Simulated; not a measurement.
# Sensitivity of the G0W0 gap of CaS (Oldhamite)

Aim: change settings of a G0W0 run on CaS (Oldhamite) and see what moves.

Program: an electronic-structure code. Level of theory: G0W0 on PBE, plane waves, PAW; PAW set soft_1. Results are calculated unless marked as measured.

Most raw output is cut from this account.

The database entry behind the starting cell differs from later determinations by our own check (0.1 to 0.3 % short, probably kX units), so it need not match the best structure at ambient conditions.

## Step 1: Set-up

Symmetry: Fm-3m, No. 225, cubic system. The conventional cell has a = 5.686 Å, b = 5.686 Å, c = 5.686 Å, α = 90.00°, β = 90.00°, γ = 90.00°. Nearest to Ca lie 6 S at 2.84 Å. S has 6 Ca at 2.84 Å nearest. Farther neighbours and most contacts between anions are not listed.

Coordinates:

```cif
data_structure
_symmetry_space_group_name_H-M 'Fm-3m'
_symmetry_Int_Tables_number 225
_cell_length_a 5.6860
_cell_length_b 5.6860
_cell_length_c 5.6860
_cell_angle_alpha 90.000
_cell_angle_beta 90.000
_cell_angle_gamma 90.000
_cell_volume 183.83
loop_
_atom_site_label
_atom_site_type_symbol
_atom_site_symmetry_multiplicity
_atom_site_Wyckoff_symbol
_atom_site_fract_x
_atom_site_fract_y
_atom_site_fract_z
_atom_site_occupancy
Ca1 Ca 4 a 0.00000 0.00000 0.00000 1
S1 S 4 b 0.50000 0.00000 0.00000 1
```

The cell and positions come from the Crystallography Open Database and are kept as given unless a step says otherwise.

## Step 2: The base run: 4×4×4 mesh, 137 empty bands, screening to 120 eV, PAW set soft_1 files

G0W0 replaces the xc potential by the self-energy, built once from these orbitals. Only a window of levels is corrected, while the sums run over the empty bands that the input names. This step takes PAW set soft_1 files.

Input file input.yaml:

```yaml
crystal:
  lattice:
    - [0.0, 2.843, 2.843]
    - [2.843, 0.0, 2.843]
    - [2.843, 2.843, 0.0]
  atoms:
    - { symbol: Ca, position: [0.0, 0.0, 0.0] }
    - { symbol: S, position: [0.5, 0.5, 0.5] }
kpoints:
  mp_grid: { grid: [4, 4, 4] }
hamiltonian:
  xc: pbe
  pseudopotentials: { kind: paw, paw: { folder: soft_1 } }
scf:
  occupations: { method: fixed }
gw:
  n_empty_bands: 137
  ecut_chi: 120
  qp_bands: [v2, c2]
  qp_kpoints: band_edges
  screening: { model: contour_deformation }
```

Started as:

```bash
$ dft run input.yaml --threads 24 --pin off --max-ram 82944MiB --backend cuda --events-out ev --progress --plain --runs-dir out --devices 1 --max-vram 78GiB
```

Run time: 2 s. Hardware: 1 × NVIDIA GB200 (shared by 2 runs) with 24 threads of Arm Neoverse V2, shared host; peak memory 1.2 GiB; 4.4 s of CPU time.

Numbers from this step:

```yaml
bands_summed: 145
rpa_eps_infinity_on_this_mesh_eigenvalues: 5.044, 5.044, 5.044
plane_waves_in_the_screening_matrix: 137
q_points_in_the_mesh: 64
g0w0_gap_on_the_mesh: 4.052 eV
k_of_the_valence_top: 0, 0, 0
k_of_the_conduction_bottom: 0, -0.5, -0.5
starting_gap_on_the_mesh: 2.342 eV
z_at_the_valence_top: 0.7636
z_at_the_conduction_bottom: 0.8015
least_direct_g0w0_gap_on_the_computed_points: 4.953 eV
```

The gap on the mesh goes from 2.34 eV to 4.05 eV, a correction of +1.71 eV. Between the two edge states, bare exchange in place of the xc potential would open the gap by 7.83 eV, and correlation takes back 6.12 eV.

## Step 3: Variant: all filled levels at the zone centre

Edit input.yaml of step 2 so:

```diff
@@ -16,6 +16,6 @@
 gw:
-  n_empty_bands: 137
-  ecut_chi: 120
-  qp_bands: [v2, c2]
-  qp_kpoints: band_edges
+  n_empty_bands: 104
+  ecut_chi: 100
+  qp_bands: [lowest, c2]
+  qp_kpoints: [[0, 0, 0]]
   screening: { model: contour_deformation }
```

Wall time 1.9 s (1 × NVIDIA GB200 (shared by 2 runs) with 24 threads); peak memory 1.1 GiB; 3.5 s of CPU time.

Absolute levels on the run's own zero. QP, by row:

| k index | band | KS (eV) | Sigma_x (eV) | Sigma_c (eV) | Vxc (eV) | Z | QP linearised (eV) | QP (eV) | source | doubts |
| --- | --- | --- | --- | --- | --- | --- | --- | --- | --- | --- |
| 0 | 1 | -33.17 | -39.83 | 12.5 | -26.09 | 0.6042 | -34.45 | -34.4 | root |  |
| 0 | 2 | -14.15 | -31.73 | 6.185 | -23.79 | 0.7222 | -15.98 | -15.9 | root |  |
| 0 | 3 | -14.15 | -31.73 | 6.185 | -23.79 | 0.7222 | -15.98 | -15.9 | root |  |
| 0 | 4 | -14.15 | -31.73 | 6.185 | -23.79 | 0.7222 | -15.98 | -15.9 | root |  |
| 0 | 5 | -5.292 | -23.53 | 7.302 | -15.58 | 0.6204 | -5.947 | -5.941 | root |  |
| 0 | 6 | 6.043 | -18.17 | 2.161 | -15.18 | 0.7645 | 5.207 | 5.217 | root |  |
| 0 | 7 | 6.043 | -18.17 | 2.161 | -15.18 | 0.7645 | 5.207 | 5.217 | root |  |
| 0 | 8 | 6.043 | -18.17 | 2.161 | -15.18 | 0.7645 | 5.207 | 5.217 | root |  |
| 0 | 9 | 10.2 | -6.602 | -4.793 | -12.71 | 0.7852 | 11.54 | 11.51 | root |  |
| 0 | 10 | 10.2 | -6.602 | -4.793 | -12.71 | 0.7852 | 11.54 | 11.51 | root |  |

Against the base:

| setting | base | variant |
| --- | --- | --- |
| empty bands | 137 | 104 |
| screening cutoff (eV) | 120 | 100 |
| levels asked | v2 to c2 | lowest to c2 |
| points asked | band edges | [[0, 0, 0]] |

## Step 4: Variant: low screening cutoff

Edit input.yaml of step 3 so:

```diff
@@ -16,6 +16,6 @@
 gw:
-  n_empty_bands: 104
-  ecut_chi: 100
-  qp_bands: [lowest, c2]
-  qp_kpoints: [[0, 0, 0]]
+  n_empty_bands: 137
+  ecut_chi: 25
+  qp_bands: [v2, c2]
+  qp_kpoints: band_edges
   screening: { model: contour_deformation }
```

Elapsed: 2.4 s, on 1 × NVIDIA GB200 (shared by 2 runs) with 24 threads; peak memory 1.1 GiB; 4.7 s of CPU time.

Against the base:

| setting | base | variant |
| --- | --- | --- |
| screening cutoff (eV) | 120 | 25 |

| quantity | variant | base |
| --- | --- | --- |
| starting gap on the mesh | 2.342 | 2.342 |
| G0W0 gap on the mesh | 3.612 | 4.052 |
| least direct G0W0 gap on the computed points | 4.587 | 4.953 |
| Z at the valence top | 0.784 | 0.764 |
| Z at the conduction bottom | 0.807 | 0.802 |

## Step 5: Results

```
base                                 : 4.05 eV, 2 s
all filled levels at the zone centre : direct gap at the listed points 6.30 eV, 1.9 s
low screening cutoff                 : 3.61 eV, 2.4 s
```

In words: All filled levels at the zone centre: only the listed points were computed; the least direct gap there is 6.30 eV, with empty bands, screening cutoff, levels asked and points asked changed against the base. Low screening cutoff: the gap moves by −0.44 eV; such settings are too crude to quote. All runs here use a coarse mesh and modest cutoffs; they test settings and are not final values. The 4×4×4 mesh is coarse for this cell (its supercell is 16 Å along the shortest edge). The RPA ε∞ on it, from the PBE start, is 5.04; such meshes misread the long-range screening, most where the gap is narrow.

[Paths, hosts, dates, memory and timing lines, banners, echoed tables and standing remarks are left out of the program output.]

[Logs are printed without paths, hosts, clocks, repeated set-up lines and the standing remarks that a program may print on its own settings, such as how far it seeks lower states.]

[Runs of the session that timed out or met a known fault of the program may be left out.]

[Cells called generated may have been cut or substituted from an entry of the Crystallography Open Database or the Materials Project.]

[Hosts, paths, dates, database ids (printed as entryN), source tags and the programs' standing remarks are cut or masked in the printed files.]
